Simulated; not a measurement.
# Magnetic state of Mn3SnN from several starts, part 2 of 2

Aim: find out whether Mn3SnN carries moments, and which collinear order costs least.

Plane-wave spin-polarised DFT; first run at PBEsol; each input names its own settings.

So far, largest site moment (μB): step 2 (start 1: ferro +++) 2.40; step 3 (ferrimagnetic, start moments [3.5, 3.5, -3.5, 0.0, 0.0] μB …) 2.58.

## 4. Run 3 (antiferro q=(0,0,1/2) +−+−+−)

Level of this step: PBEsol; plane-wave spin-polarised DFT, collinear, PAW, self-consistent single point; PAW set soft_1.

Wavevectors q are in fractions of the reciprocal vectors of the first cell as typed.

This order needs a doubled cell of 10 atoms.

File input.yaml:

```yaml
crystal:
  lattice:
    - [4.06, 0.0, 0.0]
    - [0.0, 4.06, 0.0]
    - [0.0, 0.0, 8.12]
  atoms:
    - { symbol: Mn, position: [0.0, 0.5, 0.25], spin: 3.5 }
    - { symbol: Mn, position: [0.0, 0.5, 0.75], spin: -3.5 }
    - { symbol: Mn, position: [0.5, 0.0, 0.25], spin: 3.5 }
    - { symbol: Mn, position: [0.5, 0.0, 0.75], spin: -3.5 }
    - { symbol: Mn, position: [0.5, 0.5, 0.0], spin: 3.5 }
    - { symbol: Mn, position: [0.5, 0.5, 0.5], spin: -3.5 }
    - { symbol: Sn, position: [0.0, 0.0, 0.0] }
    - { symbol: Sn, position: [0.0, 0.0, 0.5] }
    - { symbol: "N", position: [0.5, 0.5, 0.25] }
    - { symbol: "N", position: [0.5, 0.5, 0.75] }
magnetization:
  spin_polarized: true
kpoints:
  mp_grid: { grid: [10, 10, 5] }
hamiltonian:
  xc: pbesol
  pseudopotentials: { kind: paw, paw: { folder: soft_1 }, xc_functional: pbe }
scf:
  occupations: { method: fermi_dirac, width: 0.1 }
  lower_state_search: "off"
checkpoint:
  write: ground.run
  compress: false
  write_wavefunctions: false
  write_every: 100000
```

Started as:

```sh
dft run input.yaml --threads 4 --pin off --max-ram 8192MiB --backend cpu --events-out ev --progress --plain --runs-dir out
```

Numbers of over 12 decimals in the logs are rounded to 6 here.

Log:

```text
[...]
Crystal: 10 atoms, lattice volume = 133.847 Å³
Basis set: ecut = 420 eV, 2635 PW (Γ)
Bands: 90, of which v1, the nominal top of the filled ones, is band 64 counted from 1 (63 counted from 0)
Symmetry: 8 space group operations
[...]
k-points: 63 of 500 (time reversal used)
[...]
Starting moments: Σ|m| = 21 μB on 6 of 10 sites
[...]
Per-site moments (μB) at R_I (Å): [(2.397159, 0.837375), (-2.397159, 0.837375), (2.397159, 0.837375), (-2.397159, 0.837375), (2.380892, 0.837375), (-2.380892, 0.837375), (-0.028485, 1.184227), (0.028485, 1.184227), (-0.044689, 0.837375), (0.044689, 0.837375)]
Free energy (F): -35870.432500 eV
[...]
Internal energy: -35870.095631 eV  (E = F + TS)
E sigma→0 (E₀):  -35870.264066 eV
Entropy (-TS):   -0.336870 eV (-33.687 meV/atom)
Fermi energy:    15.633990 eV
[...]
[key lines of the parts left out:]
SCF converged after 13 iterations
Magnetization: 0.0000 μB (64.0000 up, 64.0000 down)
```

Wall time 30 s (4 threads of Arm Neoverse V1, shared host); peak memory 1.1 GiB.

Site moment by atom:

| atom | site moment (μB) |
| --- | --- |
| Mn1 | 2.40 |
| Mn2 | -2.40 |
| Mn3 | 2.40 |
| Mn4 | -2.40 |
| Mn5 | 2.38 |
| Mn6 | -2.38 |
| Sn7 | -0.03 |
| Sn8 | 0.03 |
| N9 | -0.04 |
| N10 | 0.04 |

The run ends antiferromagnetic, with moments up to 2.40 μB, 45.9 meV an atom below the first run in free energy.

## 5. Start 4: antiferro q=(0,0,1/2) +−−++−

The density is converged from the given moments; the state reached depends on that start.

This order needs a doubled cell of 10 atoms.

input.yaml, as its differences from that of step 4:

```diff
@@ -8,4 +8,4 @@
     - { symbol: Mn, position: [0.0, 0.5, 0.75], spin: -3.5 }
-    - { symbol: Mn, position: [0.5, 0.0, 0.25], spin: 3.5 }
-    - { symbol: Mn, position: [0.5, 0.0, 0.75], spin: -3.5 }
+    - { symbol: Mn, position: [0.5, 0.0, 0.25], spin: -3.5 }
+    - { symbol: Mn, position: [0.5, 0.0, 0.75], spin: 3.5 }
     - { symbol: Mn, position: [0.5, 0.5, 0.0], spin: 3.5 }
```

Log:

```text
[...]
Crystal: 10 atoms, lattice volume = 133.847 Å³
Basis set: ecut = 420 eV, 2635 PW (Γ)
Bands: 90, of which v1, the nominal top of the filled ones, is band 64 counted from 1 (63 counted from 0)
Symmetry: 8 space group operations
[...]
k-points: 63 of 500 (time reversal used)
[...]
Starting moments: Σ|m| = 21 μB on 6 of 10 sites
[...]
Free energy (F): -35870.681603 eV
[...]
Internal energy: -35870.352578 eV  (E = F + TS)
E sigma→0 (E₀):  -35870.517090 eV
Entropy (-TS):   -0.329025 eV (-32.903 meV/atom)
Fermi energy:    15.617281 eV
[...]
[key lines of the parts left out:]
SCF converged after 15 iterations
Magnetization: 0.0000 μB (64.0000 up, 64.0000 down)
```

The job ended after 32 s (4 threads; peak memory 1.1 GiB).

The run ends antiferromagnetic, with moments up to 2.49 μB, 70.8 meV an atom below the first run in free energy.

## 6. Start 5: antiferro q=(1/2,1/2,1/2) +−+−+−

The density is converged from the given moments; the state reached depends on that start.

This order needs a doubled cell of 10 atoms.

This run holds the same structure in another cell (a 4.060 → 8.120 Å, b 4.060 → 5.742 Å, c 8.120 → 5.742 Å, α 90.0 → 60.0°, β 90.0 → 45.0°, γ 90.0 → 45.0°).

input.yaml, the sections that differ from step 5:

```yaml
crystal:
  lattice:
    - [8.12, 0.0, 0.0]
    - [4.06, 4.06, 0.0]
    - [4.06, 0.0, 4.06]
  atoms:
    - { symbol: Mn, position: [0.5, 0.5, 0.5], spin: 3.5 }
    - { symbol: Mn, position: [0.0, 0.5, 0.5], spin: -3.5 }
    - { symbol: Mn, position: [0.0, 0.0, 0.5], spin: 3.5 }
    - { symbol: Mn, position: [0.5, 0.0, 0.5], spin: -3.5 }
    - { symbol: Mn, position: [0.0, 0.5, 0.0], spin: 3.5 }
    - { symbol: Mn, position: [0.5, 0.5, 0.0], spin: -3.5 }
    - { symbol: Sn, position: [0.0, 0.0, 0.0] }
    - { symbol: Sn, position: [0.5, 0.0, 0.0] }
    - { symbol: "N", position: [0.75, 0.5, 0.5] }
    - { symbol: "N", position: [0.25, 0.5, 0.5] }
kpoints:
  mp_grid: { grid: [5, 10, 10] }
# magnetization, hamiltonian, scf, checkpoint: as in step 5
```

Log:

```text
[...]
Crystal: 10 atoms, lattice volume = 133.847 Å³
Basis set: ecut = 420 eV, 2685 PW (Γ)
Bands: 90, of which v1, the nominal top of the filled ones, is band 64 counted from 1 (63 counted from 0)
Symmetry: 12 space group operations
[...]
k-points: 58 of 500
[...]
Starting moments: Σ|m| = 21 μB on 6 of 10 sites
[...]
Free energy (F): -35870.916941 eV
[...]
Internal energy: -35870.720249 eV  (E = F + TS)
E sigma→0 (E₀):  -35870.818595 eV
Entropy (-TS):   -0.196692 eV (-19.669 meV/atom)
Fermi energy:    15.581184 eV
[...]
[key lines of the parts left out:]
SCF converged after 11 iterations
Magnetization: 0.0000 μB (64.0000 up, 64.0000 down)
```

The job ended after 13 s (4 threads; peak memory 1.2 GiB; 50 s of CPU time).

The run ends antiferromagnetic, with moments up to 2.51 μB, 94.4 meV an atom below the first run in free energy.

## 7. Ranking

Lowest of the starts tried; no proof of the ground state. Ranking, by row:

| typed order | final state | order kept | energy over the lowest (meV an atom) | energy (meV a magnetic atom) | largest moment (μB) | net moment (μB a cell) | atoms |
| --- | --- | --- | --- | --- | --- | --- | --- |
| antiferro q=(1/2,1/2,1/2) +-+-+- | antiferromagnetic | yes | 0 | 0 | 2.515 | 0 | 10 |
| ferri ++- | ferrimagnetic | yes | 2.568 | 4.28 | 2.577 | 2.903 | 5 |
| antiferro q=(0,0,1/2) +--++- | antiferromagnetic | yes | 23.53 | 39.22 | 2.486 | 0 | 10 |
| antiferro q=(0,0,1/2) +-+-+- | antiferromagnetic | yes | 48.44 | 80.74 | 2.397 | 0 | 10 |
| ferro +++ | ferromagnetic | yes | 94.38 | 157.3 | 2.402 | 7.965 | 5 |

## 8. What came out

```yaml
lowest_state_found: antiferromagnetic (typed antiferro q=(1/2,1/2,1/2) +−+−+−)
largest_site_moment_in_that_state: 2.51 μB
net_moment_a_cell_in_that_state: 0 μB
next_state: ferrimagnetic, 4.28 meV a magnetic atom higher
```

Of the runs that finished, the antiferromagnetic state from the start «antiferro q=(1/2,1/2,1/2) +−+−+−» lies lowest, with moments up to 2.51 μB, 4.3 meV a magnetic atom below the next, a ferrimagnetic state. These are free energies at a smearing of 0.1 eV; extrapolated to zero width the step to the next state is 11.4 meV a magnetic atom.

Caveats: Only free energies at a smearing of 0.1 eV are compared; with states at the Fermi level the differences shift at zero width. Only 5 distinct end states were reached, which is no proof of the ground state: further patterns and wavevectors are not in the ranking. The cell is a database entry; whether it is the phase that this substance takes at low temperature was not checked, so the results belong to this structure alone. The program's own search for lower states was off in the run that this rests on.

[Logs and program files are shortened in this print: banners, set-up blocks, solver, clock and traceback lines can be left out without a mark of their own.]

[Logs are printed without paths, hosts, clocks, repeated set-up lines and the standing remarks that a program may print on its own settings, such as how far it seeks lower states.]

[Hosts, paths, dates, database ids (printed as entryN), source tags and the programs' standing remarks are cut or masked in the printed files.]

[Where a cell is said to come from a database of computed structures, the database is the Materials Project.]
